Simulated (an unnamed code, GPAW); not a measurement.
# A 5-layer slab of Mo(111): converging a work function, part 2 of 2

How do cutoff, mesh, smearing and the dipole layer change the work function of a 5-layer slab of Mo(111)?

GPAW 26.7.0 and the unnamed code; unnamed-code plane waves; slab in vacuum with a dipole correction, relaxation (the session's first sound run).

So far, upper work function (eV): 3.74 in steps 2, 3, 6 and 9.

## (10) Scheme Fermi-Dirac, smearing 0.01

Smearing changes the occupations near the Fermi level, and with them the level itself. Smearing helps the SCF of a metal converge, but it blurs occupations at band edges near the Fermi level.

The input, run.py:

```python
import json
import numpy as np
from ase import Atoms
from gpaw import GPAW, PW

slab = Atoms(
    ['Mo', 'Mo', 'Mo', 'Mo', 'Mo'],
    positions=[
        [4.45477, 2.57196, 8.00000],
        [0.00000, 0.00000, 8.90933],
        [2.22739, 1.28598, 9.67459],
        [4.45477, 2.57196, 10.47064],
        [-0.00000, -0.00000, 11.27911]],
    cell=[[4.45477, 0.0, 0.0], [2.22739, 3.85795, 0.0], [0.0, 0.0, 19.63731]],
    pbc=[True, True, False])

slab.calc = GPAW(mode=PW(400), xc='PBE', kpts={'size': (8, 8, 1), 'gamma': True},
                 occupations={'name': 'fermi-dirac', 'width': 0.01}, nbands='160%',
                 convergence={'density': 1e-05}, maxiter=200,
                 poissonsolver={'dipolelayer': 'xy'},
                 symmetry={'tolerance': 1e-3}, txt='slab.txt')
result = {}
energy = slab.get_potential_energy()
fermi = slab.calc.get_fermi_level()
v = slab.calc.get_electrostatic_potential().mean((0, 1)) - fermi
n = slab.calc.get_pseudo_density().mean((0, 1))
L = slab.cell[2, 2]
z = np.arange(len(v)) * L / len(v)
low, high = slab.positions[:, 2].min(), slab.positions[:, 2].max()
below, above = np.interp([low - 5.8, high + 5.8], z, v)
slopes = [np.interp(x, z, np.gradient(v, z)) for x in (low - 5.8, high + 5.8)]
eps = np.array([[slab.calc.get_eigenvalues(k, s) for k in range(len(slab.calc.get_ibz_k_points()))]
                for s in range(slab.calc.get_number_of_spins())]) - fermi
top, bottom = eps[eps < 0].max(), eps[eps > 0].min()
dipole = slab.get_dipole_moment()[2]
print(f'energy {energy:.4f} eV, Fermi level {fermi:.4f} eV, dipole {dipole:.5f} e A')
print(f'potential 5.8 A off the faces, from the Fermi level: lower {below:.4f} eV, upper {above:.4f} eV')
print(f'slope of the potential there: lower {slopes[0]:.5f}, upper {slopes[1]:.5f} eV/A')
print(f'nearest levels on the mesh: {top:.4f} and {bottom:.4f} eV')
print('magnetic moment', round(slab.get_magnetic_moment(), 3))
result.update(energy=energy, fermi=fermi, dipole=dipole, below=below, above=above, slopes=slopes, edges=[top, bottom],
              z=z.tolist(), v=v.tolist(), n=n.tolist(), positions=slab.positions.tolist(),
              forces=slab.get_forces(apply_constraint=False).tolist(), moments=slab.get_magnetic_moments().tolist())
json.dump(result, open('result.json', 'w'))
```

The run is started by

```sh
OMP_NUM_THREADS=1 OPENBLAS_NUM_THREADS=1 python run.py
```

Numbers from this step:

| Item | Value |
| --- | --- |
| dipole along the normal | -0.008855 e·Å |
| levels nearest the Fermi level on the mesh | -0.07035, 0.05728 eV from the Fermi level |
| upper work function | 3.780 eV |
| lower work function | 3.687 eV |

The upper face's work function is 3.780 eV, against 3.737 eV in the first plane-wave PBE run at this geometry.

## (11) The ladder

The runs compared:

| no. | run | upper work function (eV) | lower work function (eV) |
| --- | --- | --- | --- |
| 1 | pw | 3.737 | 3.626 |
| 2 | cutoff 700 | 3.736 | 3.625 |
| 3 | k mesh 12×12 | 3.737 | 3.627 |
| 4 | scheme Fermi-Dirac, smearing 0.01 | 3.780 | 3.687 |

## (12) Without the dipole layer

The dipole layer is taken out and the cell repeats along the normal.

Changes to run.py since step 10:

```diff
@@ -14,8 +14,7 @@
     cell=[[4.45477, 0.0, 0.0], [2.22739, 3.85795, 0.0], [0.0, 0.0, 19.63731]],
-    pbc=[True, True, False])
+    pbc=[True, True, True])
 
 slab.calc = GPAW(mode=PW(400), xc='PBE', kpts={'size': (8, 8, 1), 'gamma': True},
-                 occupations={'name': 'fermi-dirac', 'width': 0.01}, nbands='160%',
+                 occupations={'name': 'fermi-dirac', 'width': 0.1}, nbands='160%',
                  convergence={'density': 1e-05}, maxiter=200,
-                 poissonsolver={'dipolelayer': 'xy'},
                  symmetry={'tolerance': 1e-3}, txt='slab.txt')
```

The run finished with changed settings (dipole = false and pbc_z = true); it serves as a test.

The two runs compared:

| quantity | this run | sound run | difference |
| --- | --- | --- | --- |
| dipole along the normal (e·Å) | -0.015949 | -0.010490 | -0.00546 |
| upper work function (eV) | 3.7013 | 3.7366 | -0.0353 |
| lower work function (eV) | 3.6606 | 3.6258 | 0.0348 |

The two runs differ clearly in the lower work function: 3.66 eV against 3.63 eV.

## (13) Side by side

Results are gathered.

This step: comparison of work functions, dipole (GPAW 26.7.0).

Ladder, by row:

| step | code | work function, upper (eV) | work function, lower (eV) | dipole (e Å) |
| --- | --- | --- | --- | --- |
| pw | GPAW | 3.737 | 3.626 | -0.01049 |
| ecut200 | GPAW | 3.749 | 3.641 | -0.0104 |
| ecut300 | GPAW | 3.74 | 3.629 | -0.01051 |
| ecut700 | GPAW | 3.736 | 3.625 | -0.01049 |
| k3 | GPAW | 3.722 | 3.661 | -0.005825 |
| k5 | GPAW | 3.73 | 3.613 | -0.01108 |
| k12 | GPAW | 3.737 | 3.627 | -0.01045 |
| smear | GPAW | 3.78 | 3.687 | -0.008855 |
| nodip | GPAW | 3.701 | 3.661 | -0.01595 |

## (14) Summary of results

```json
{"work function, upper and lower face": "3.737 and 3.626 eV", "dipole along the normal": "-0.0105 e Å"}
```

In words: With plane waves and PBE the work function is 3.74 eV on the upper face and 3.63 eV on the lower. The two faces differ by 0.11 eV, the step that the slab's dipole makes (e p/(ε0 A) gives 0.11 eV), so the dipole layer is needed. The lowest atoms were held at bulk positions, which alone makes the faces unlike. The measured value for this face is 4.52 eV (as compiled in "Anisotropic work function of elemental crystals", 2019, arxiv:1902.07811); the relaxed upper face lies 0.78 eV under it with PBE. Measured work functions scatter by a tenth of an eV or more between methods. The other smearing (Fermi-Dirac of 0.01 eV in place of Fermi-Dirac of 0.1) moves the two faces by 0.044 and 0.061 eV on the same mesh; a mesh is converged only for its smearing. Over the sound runs of the table the upper face's work function spans 3.736 (ecut700) to 3.780 eV (smear). The slab is only 3.3 Å thick between its outer nuclei, so the values belong to this film more than to the surface of the bulk metal. The in-plane lattice was kept as typed, which isn't the functional's own and leaves some strain; spin-orbit coupling and temperature are left out.

[Logs are printed without paths, hosts, clocks, repeated set-up lines and the standing remarks that a program may print on its own settings, such as how far it seeks lower states.]

[Hosts, paths, dates, database ids (printed as entryN), source tags and the programs' standing remarks are cut or masked in the printed files.]
